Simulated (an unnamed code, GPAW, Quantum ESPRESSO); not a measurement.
# Bands by layer and vacuum level of monolayer ZnBr2, part 8 of 8

How far below the vacuum do the levels of monolayer ZnBr2 lie, and where along the normal do they sit?

unnamed code, Quantum ESPRESSO 7.5 and GPAW 26.7.0; DFT, PBEsol, plane-wave PAW, default files, scalar-relativistic (the session's first sound run).

So far, gap on the k-mesh (eV): step 3 (relaxing the atoms, PBEsol) 3.46; step 4 (bands by layer, PBEsol) 3.45; step 5 (the same cell in Quantum ESPRESSO) 3.45; step 9 (the same cell in GPAW, PBEsol, GPAW) 3.46.

### 10. GPAW with atomic orbitals (continued)

Level of this step: DFT, PBEsol, PAW datasets of GPAW, numerical atomic orbitals (LCAO), scalar-relativistic (GPAW).

From the valence-band maximum. Planar mean, electrostatic potential against z:

z (Å), planar mean, electrostatic potential (eV) and a bar from the least value:
```
      0.0        6.9 ##############################
      0.5        6.9 ##############################
      1.0        6.9 ##############################
      1.5        6.9 ##############################
      2.0        6.9 ##############################
      2.5        6.9 ##############################
      3.0        6.9 ##############################
      3.5        6.9 ##############################
      4.0        6.9 ##############################
      4.5        6.9 ##############################
      5.0        6.9 ##############################
      5.5        6.8 ##############################
      6.0        6.5 #############################
      6.5        4.8 ###########################
      7.0       -2.7 ###############
      7.5      -11.7 
      8.0       -3.8 #############
      8.5       -2.7 ###############
      9.0       -6.0 #########
      9.5       -2.0 ################
     10.0       -5.5 ##########
     10.5      -11.3 #
     11.0       -0.4 ##################
     11.5        5.4 ############################
     12.0        6.6 ##############################
     12.5        6.9 ##############################
     13.0        6.9 ##############################
     13.5        6.9 ##############################
     14.0        6.9 ##############################
     14.5        6.9 ##############################
     15.0        6.9 ##############################
     15.5        6.9 ##############################
     16.0        6.9 ##############################
     16.5        6.9 ##############################
     17.0        6.9 ##############################
     17.5        6.9 ##############################
```

The DOS has structure finer than the step of the table below, so its rows give means over 0.5 eV, whole bins alone (the curve runs from -15.8 to 7.95 eV). Peaks (eV: height): -13.55: 8.81, -5.15: 19.6, -4.25: 4.51, -1.95: 5.00, -0.55: 6.18, 4.55: 3.56, 6.85: 2.90.

Table of DOS by E, zero at the valence-band maximum; means over each step:

E (eV), DOS (states/eV/cell) and a bar:
```
    -15.0        0.0 
    -14.5        0.7 ##
    -14.0        2.2 ######
    -13.5        5.2 ###############
    -13.0        0.0 
    -12.5        0.0 
    -12.0        0.0 
    -11.5        0.0 
    -11.0        0.0 
    -10.5        0.0 
    -10.0        0.0 
     -9.5        0.0 
     -9.0        0.0 
     -8.5        0.0 
     -8.0        0.0 
     -7.5        0.0 
     -7.0        0.0 
     -6.5        0.0 
     -6.0        0.0 
     -5.5        9.7 ############################
     -5.0       10.3 ##############################
     -4.5        1.2 ###
     -4.0        2.7 ########
     -3.5        1.5 ####
     -3.0        1.5 ####
     -2.5        1.7 #####
     -2.0        3.2 #########
     -1.5        2.1 ######
     -1.0        3.1 #########
     -0.5        5.5 ################
      0.0        1.5 ####
      0.5        0.0 
      1.0        0.0 
      1.5        0.0 
      2.0        0.0 
      2.5        0.0 
      3.0        0.0 
      3.5        0.2 
      4.0        1.3 ####
      4.5        2.3 #######
      5.0        0.2 #
      5.5        0.0 
      6.0        0.2 
      6.5        1.2 ###
      7.0        1.2 ###
      7.5        2.0 ######
```

Levels are drawn here with a half width of 0.2 eV, so heights of A(k,E) don't compare between steps with other widths.

### 11. One cell, several programs

Same cell, functional and SCF mesh; potentials, basis and cutoffs are each program's own. Levels count from each run's own zero. The LCAO run uses a double-zeta polarised basis, which isn't converged: its levels can miss those of plane waves by tenths of an eV or more, filled ones included.

| quantity | unnamed code | QE | GPAW | GPAW LCAO |
| --- | --- | --- | --- | --- |
| ionisation potential, upper face (eV) | 6.87 | 6.87 | 6.88 | 6.88 |
| level at S (eV) | -1.91 | -1.91 | -1.91 | -1.91 |
| level at S (eV) | -1.68 | -1.68 | -1.68 | -1.71 |
| level at S (eV) | -0.57 | -0.57 | -0.57 | -0.54 |
| level at S (eV) | -0.25 | -0.25 | -0.25 | -0.25 |
| level at Γ (eV) | -0.34 | -0.34 | -0.34 | -0.34 |
| level at Γ (eV) | -0.33 | -0.33 | -0.33 | -0.34 |
| level at Γ (eV) | -0.02 | -0.02 | -0.02 | -0.02 |
| level at Γ (eV) | -0.01 | -0.01 | -0.01 | -0.02 |
| level at N (eV) | -1.90 | -1.90 | -1.90 | -1.91 |
| level at N (eV) | -1.69 | -1.69 | -1.69 | -1.72 |
| level at N (eV) | -0.57 | -0.57 | -0.57 | -0.54 |
| level at N (eV) | -0.26 | -0.26 | -0.26 | -0.26 |

### 12. Summary of results

```
ionisation potential          : 6.87 eV
electron affinity (Kohn–Sham) : 3.42 eV
```

The valence top of monolayer ZnBr2 lies 6.87 eV below the vacuum and the lowest empty level 3.42 eV. The gap on the path is indirect, from a point between S and Γ to N. The scalar-relativistic gap is 0.39 eV wider than in the crystal as given, the usual direction, since the bands that disperse along the stacking narrow in few sheets; relaxation of the sheet may add to it. At 21.2 eV the valence spectrum has its highest listed peaks within 10.8 eV at 0.6 eV (Br 4p), 1.9 eV (Br 4p), 3.2 eV (Br 4p), 4.2 eV (Br 4p) and 5.5 eV (Zn 3d). At 1486.7 eV the valence spectrum has its highest listed peaks within 13 eV at 0.6 eV (Br 4p) and 5.5 eV (Zn 3d). The shell named is the one with most of the intensity, cross sections included, not always the one with most states there. In the main run, from 1486.7 eV towards hard X-rays the Br 4s share grows by 34 points, as its cross section falls more slowly with photon energy than those of the shells it gains on. The plane-wave programs agree on the ionisation potential, upper face to 0.01 eV. Over the 12 levels in this table, those of QE differ from the unnamed code's by 0.000 eV on average and 0.002 eV at most, matching each to the nearest level within 0.3 eV. Over the 12 levels in this table, those of GPAW differ from the unnamed code's by 0.001 eV on average and 0.002 eV at most, matching each to the nearest level within 0.3 eV. Over the 12 levels in this table, those of GPAW LCAO differ from the unnamed code's by 0.013 eV on average and 0.036 eV at most, matching each to the nearest level within 0.3 eV. The structure comes from a computed Materials Project entry, not from a measurement. Semilocal functionals put filled localised shells such as Zn 3d too near the top of the filled states. The affinity uses the Kohn–Sham gap, which is too small, so the true affinity is lower and the true ionisation potential usually higher.

Wall times in the study that this comes from, which may hold more runs than are used here (ZnBr2, 3 atoms), on shared hosts:

| program | run | level | k-mesh | cutoff | hardware | wall time |
| --- | --- | --- | --- | --- | --- | --- |
| unnamed code | SCF, states at listed k-points, fields at the nuclei and DOS | PBEsol | 12×12×1 | 420 eV | 8 threads of Arm Neoverse N1 | 5.7 s |

Each time is that of one step. Some steps read the files of earlier runs, which need not all be listed here.

[Logs are printed without paths, hosts, clocks, repeated set-up lines and the standing remarks that a program may print on its own settings, such as how far it seeks lower states.]

[Hosts, paths, dates, database ids (printed as entryN), source tags and the programs' standing remarks are cut or masked in the printed files.]

[Maps of the electrostatic potential energy from the unnamed code leave out the sawtooth potential of an applied field or a dipole correction, so their vacuum need not be flat; work functions include it.]
